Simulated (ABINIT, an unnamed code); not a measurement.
# How the form of the self-energy moves the gap of CaF2 (Fluorite), part 2 of 2

Wanted: the gap of CaF2 (Fluorite) under several approximations.

ABINIT 10.8.3; PBE and many-body steps on it, plane waves. Known limits of the many-body steps: not at the basis limit.

So far. Step 5 (G0W0, Hybertsen-Louie plasmon pole): Against G0W0 in ABINIT (6×6×6 mesh, 161 bands, screening to 212.2 eV, Godby-Needs plasmon pole), the gap moves by +0.636 eV. Step 6 (G0W0, Engel-Farid plasmon pole): Against G0W0 in ABINIT (6×6×6 mesh, 161 bands, screening to 212.2 eV, Godby-Needs plasmon pole), the gap moves by +0.124 eV.

## (7) One-shot Hartree-Fock

This step: one-shot Hartree-Fock on PBE, plane waves, norm-conserving pseudopotentials.

Contents of run.abi:

```
acell 3*1.0 Angstrom
rprim 
  -0.000000000000 2.731000000000 2.731000000000
  2.731000000000 0.000000000000 2.731000000000
  2.731000000000 2.731000000000 -0.000000000000
ntypat 2
znucl 20 9
natom 3
typat 1 2 2
xred 
  0.000000000000 0.000000000000 0.000000000000
  0.250000000000 0.250000000000 0.250000000000
  0.750000000000 0.750000000000 0.750000000000
pp_dirpath "pseudos"
pseudos "Ca.upf, F.upf"
ecut 36
ngkpt 6 6 6
nshiftk 1
shiftk 0 0 0
kptopt 1
chksymbreak 0
istwfk *1
occopt 1
irdwfk 1
optdriver 4
nband 16
gwcalctyp 5
ecutsigx 36
symsigma 1
nkptgw 2
kptgw 
  0.5000000000 0.5000000000 0.0000000000
  0.0000000000 0.0000000000 0.0000000000
bdgw 
  10 14
  10 15
ixc_sigma 40
fftgw 31
indata_prefix "in"
outdata_prefix "out"
tmpdata_prefix "tmp"
```

The run is started by

```bash
> OMP_NUM_THREADS=1 mpirun -n 4 abinit run.abi > log
```

Output:

```text
.Version 10.8.3 of ABINIT. v10.8.2 released Aug 2026.

 Symmetries : space group Fm -3 m (#225); Bravais cF (face-center cubic)
[... echo of the input left out ...]
== DATASET  1 ==================================================================
-   mpi_nproc: 4, omp_nthreads: 1 (-1 if OMP is not activated)

--- !DatasetInfo
iteration_state: {dtset: 1, }
dimensions: {natom: 3, nkpt: 16, mband: 16, nsppol: 1, nspinor: 1, nspden: 1, mpw: 2874, }
cutoff_energies: {ecut:  36.0, pawecutdg:  -1.0, }
[...]
Band     E0 <VxcDFT>   SigX SigC(E0)      Z dSigC/dE  Sig(E)    E-E0       E
[...]
14  10.399 -14.763  -7.265   0.000   1.000   0.000  -7.265   7.498  17.897
       15  10.399 -14.763  -7.265   0.000   1.000   0.000  -7.265   7.498  17.897

== END DATASET(S) ==============================================================
================================================================================

 -outvars: echo values of variables after computation  --------
           etotal      0.0000000000E+00
            nband          16
             nkpt          16
          spgroup         225
 [... the other variables as echoed above ...]

 Calculation completed.
```

This step gave:

| Property | Result |
| --- | --- |
| quasiparticle gap on the points computed | 19.08 eV |
| starting gap on the mesh | 7.332 eV |
| k of the valence top | 0.5, 0.5, 0 |
| k of the conduction bottom | 0, 0, 0 |
| least direct quasiparticle gap on the computed points | 19.36 eV |

Against G0W0 in ABINIT (6×6×6 mesh, 161 bands, screening to 212.2 eV, Godby-Needs plasmon pole), the gap moves by +8.742 eV.

## (8) Screening, 6×6×6 mesh, 161 bands, screening to 212.2 eV

This step: RPA screening on PBE, plane waves, norm-conserving pseudopotentials.

run.abi, as its differences from that of step 7:

```diff
@@ -24,16 +24,14 @@
 irdwfk 1
-optdriver 4
-nband 16
-gwcalctyp 5
-ecutsigx 36
-symsigma 1
-nkptgw 2
-kptgw 
-  0.5000000000 0.5000000000 0.0000000000
-  0.0000000000 0.0000000000 0.0000000000
-bdgw 
-  10 14
-  10 15
-ixc_sigma 40
-fftgw 31
+optdriver 3
+nband 161
+ecuteps 7.8
+inclvkb 2
+awtr 1
+symchi 1
+gwcalctyp 2
+nfreqre 16
+freqremax 40 eV
+nfreqim 8
+spmeth 1
+nomegasf 120
 indata_prefix "in"
```

Output:

```text
.Version 10.8.3 of ABINIT. v10.8.2 released Aug 2026.

 Symmetries : space group Fm -3 m (#225); Bravais cF (face-center cubic)
[... echo of the input left out ...]
== DATASET  1 ==================================================================
-   mpi_nproc: 4, omp_nthreads: 1 (-1 if OMP is not activated)

--- !DatasetInfo
iteration_state: {dtset: 1, }
dimensions: {natom: 3, nkpt: 16, mband: 161, nsppol: 1, nspinor: 1, nspden: 1, mpw: 2874, }
cutoff_energies: {ecut:  36.0, pawecutdg:  -1.0, }
electrons: {nelect:   2.40000000E+01, charge:   0.00000000E+00, occopt:   1.00000000E+00, tsmear:   1.00000000E-02, }

 SCREENING: Calculation of the susceptibility and dielectric matrices

 Based on a program developped by R.W. Godby, V. Olevano, G. Onida, and L. Reining.
 Incorporated in ABINIT by V. Olevano, G.-M. Rignanese, and M. Torrent.
.Using double precision arithmetic ; gwpc =  8

[... cell and pseudopotentials left out ...]
--------------------------------------------------------------------------------

 ==== K-mesh for the wavefunctions ====
 Number of points in the irreducible wedge :    16
[... list of points left out ...]
 Together with 48 symmetry operations and time-reversal symmetry
 yields   216 points in the full Brillouin Zone.

 ==== Q-mesh for the screening function ====
 Number of points in the irreducible wedge :    16
[... list of points left out ...]
 Together with 48 symmetry operations and time-reversal symmetry
 yields   216 points in the full Brillouin Zone.

 setmesh: FFT mesh size selected  =    30x   30x   30
          total number of points  =        27000

 vcoul_init : cutoff-mode = AUXILIARY_FUNCTION
 q-points for optical limit:   1
     1)      0.000010    0.000020    0.000030

- screening: taking advantage of time-reversal symmetry
- Maximum band index for partially occupied states nbvw = 12
- Remaining bands to be divided among processors   nbcw = 149
- Number of bands treated by each node ~37

 Number of electrons calculated from density =   24.0000; Expected =   24.0000
 average of density, n =  0.087301
 r_s =    1.3984
 omega_plasma =   28.5013 [eV]

 calculating chi0 at frequencies [eV] :
  1    0.000000E+00    0.000000E+00
  2    2.666667E+00    0.000000E+00
  3    5.333333E+00    0.000000E+00
[...]
23    0.000000E+00    7.258797E+01
 24    0.000000E+00    1.022046E+02

--------------------------------------------------------------------------------
  q-point number  1        q = ( 0.000000, 0.000000, 0.000000) [r.l.u.]
--------------------------------------------------------------------------------
[... chi0 elements left out ...]
  [... further frequencies ...]

 No. of calculated frequencies >  15, stop printing
 For q-point:  0.000010 0.000020 0.000030
  dielectric constant =   2.1835
  dielectric constant without local fields =   2.3707

  Average fulfillment of the sum rule on Im[epsilon] for q-point    1 :     73.10  [%]
[... wings left out ...]
  q-point number  2        q = ( 0.166667, 0.000000, 0.000000) [r.l.u.]
--------------------------------------------------------------------------------
[... chi0 elements left out ...]
  [... further frequencies ...]

 No. of calculated frequencies >  15, stop printing
  Average fulfillment of the sum rule on Im[epsilon] for q-point    2 :     82.83  [%]

 [... 14 further q-points ...]
```

Numbers from this step:

- ε∞ with local fields, on this mesh, along the program's q direction: 2.183
- the same without local fields: 2.371
- plasma frequency: 28.50 eV
- plane waves in the screening matrix: 283

## (9) G0W0, contour deformation

This step: G0W0 on PBE, plane waves, norm-conserving pseudopotentials.

run.abi, as its differences from that of step 8:

```diff
@@ -24,14 +24,16 @@
 irdwfk 1
-optdriver 3
+optdriver 4
 nband 161
+gwcalctyp 2
+ecutsigx 36
+symsigma 1
+nkptgw 2
+kptgw 
+  0.5000000000 0.5000000000 0.0000000000
+  0.0000000000 0.0000000000 0.0000000000
+bdgw 
+  10 14
+  10 15
 ecuteps 7.8
-inclvkb 2
-awtr 1
-symchi 1
-gwcalctyp 2
-nfreqre 16
-freqremax 40 eV
-nfreqim 8
-spmeth 1
-nomegasf 120
+irdscr 1
 indata_prefix "in"
```

Output:

```text
.Version 10.8.3 of ABINIT. v10.8.2 released Aug 2026.

 Symmetries : space group Fm -3 m (#225); Bravais cF (face-center cubic)
[... echo of the input left out ...]
== DATASET  1 ==================================================================
-   mpi_nproc: 4, omp_nthreads: 1 (-1 if OMP is not activated)

--- !DatasetInfo
iteration_state: {dtset: 1, }
dimensions: {natom: 3, nkpt: 16, mband: 161, nsppol: 1, nspinor: 1, nspden: 1, mpw: 2874, }
cutoff_energies: {ecut:  36.0, pawecutdg:  -1.0, }
[...]
Band     E0 <VxcDFT>   SigX SigC(E0)      Z dSigC/dE  Sig(E)    E-E0       E
[...]
15  10.399 -14.763  -7.265  -4.044   0.851  -0.175 -11.825   2.938  13.338
       15   0.000   0.000   0.000  -0.001   0.000   0.000  -0.001  -0.001  -0.001

== END DATASET(S) ==============================================================
================================================================================

 -outvars: echo values of variables after computation  --------
           etotal      0.0000000000E+00
            nband         161
             nkpt          16
          spgroup         225
 [... the other variables as echoed above ...]

 Calculation completed.
```

Numbers from this step:

```
G0W0 gap on the points computed              : 10.32 eV
starting gap on the mesh                     : 7.332 eV
k of the valence top                         : 0.5, 0.5, 0
k of the conduction bottom                   : 0, 0, 0
least direct G0W0 gap on the computed points : 10.63 eV
```

Against G0W0 in ABINIT (6×6×6 mesh, 161 bands, screening to 212.2 eV, Godby-Needs plasmon pole), the gap moves by −0.017 eV.

## (10) Side by side

```
                               run   mesh  bands  screening cutoff (eV)  DFT gap (eV)  gap on the mesh (eV)  direct (eV)  ε∞ used
    G0W0, Godby-Needs plasmon pole  6×6×6    161                  212.2         7.332                10.341       10.661     2.18
G0W0, Hybertsen-Louie plasmon pole  6×6×6    161                  212.2         7.332                10.977       11.295     2.18
    G0W0, Engel-Farid plasmon pole  6×6×6    161                  212.2         7.332                10.465       10.789     2.18
             one-shot Hartree-Fock  6×6×6      -                      -         7.332                19.083       19.360        -
         G0W0, contour deformation  6×6×6    161                  212.2         7.332                10.324       10.634     2.18
```

## (11) Results

```yaml
g0w0_godby_needs_plasmon_pole: 10.341 eV
g0w0_hybertsen_louie_plasmon_pole: 10.977 eV
g0w0_engel_farid_plasmon_pole: 10.465 eV
one_shot_hartree_fock: 19.083 eV
g0w0_contour_deformation: 10.324 eV
known_limits: not at the basis limit
```

**Reading.** G0W0, Hybertsen-Louie plasmon pole: +0.636 eV against G0W0, Godby-Needs plasmon pole. G0W0, Engel-Farid plasmon pole: +0.124 eV against G0W0, Godby-Needs plasmon pole. One-shot Hartree-Fock: +8.742 eV against G0W0, Godby-Needs plasmon pole. G0W0, contour deformation: −0.017 eV against G0W0, Godby-Needs plasmon pole. Bare exchange alone opens the gap to 19.08 eV; against G0W0, correlation takes back 8.74 eV. Bands and cutoff are finite, so the gap is not at the basis limit. The miss can reach some tenths of an eV and take either sign; the mesh is an error of its own. In the G0W0 runs levels were corrected at 2 k points alone, so a gap called «on the mesh» is the least over those, and an edge elsewhere would be missed.

[Paths, hosts, dates, memory and timing lines, banners, echoed tables and standing remarks are left out of the program output.]

[Logs are printed without paths, hosts, clocks, repeated set-up lines and the standing remarks that a program may print on its own settings, such as how far it seeks lower states.]

[Runs of the session that timed out or met a known fault of the program may be left out.]

[Hosts, paths, dates, database ids (printed as entryN), source tags and the programs' standing remarks are cut or masked in the printed files.]

[G0W0 gaps are taken among the corrected bands and points alone; a level outside them can change the order at an edge.]

[Where the unnamed code stands beside ABINIT at settings called matched, ABINIT's density can come from a denser mesh and the files from another edition; pairs whose starting gaps differed by over 0.03 eV were left out, so agreement reads better than it is.]
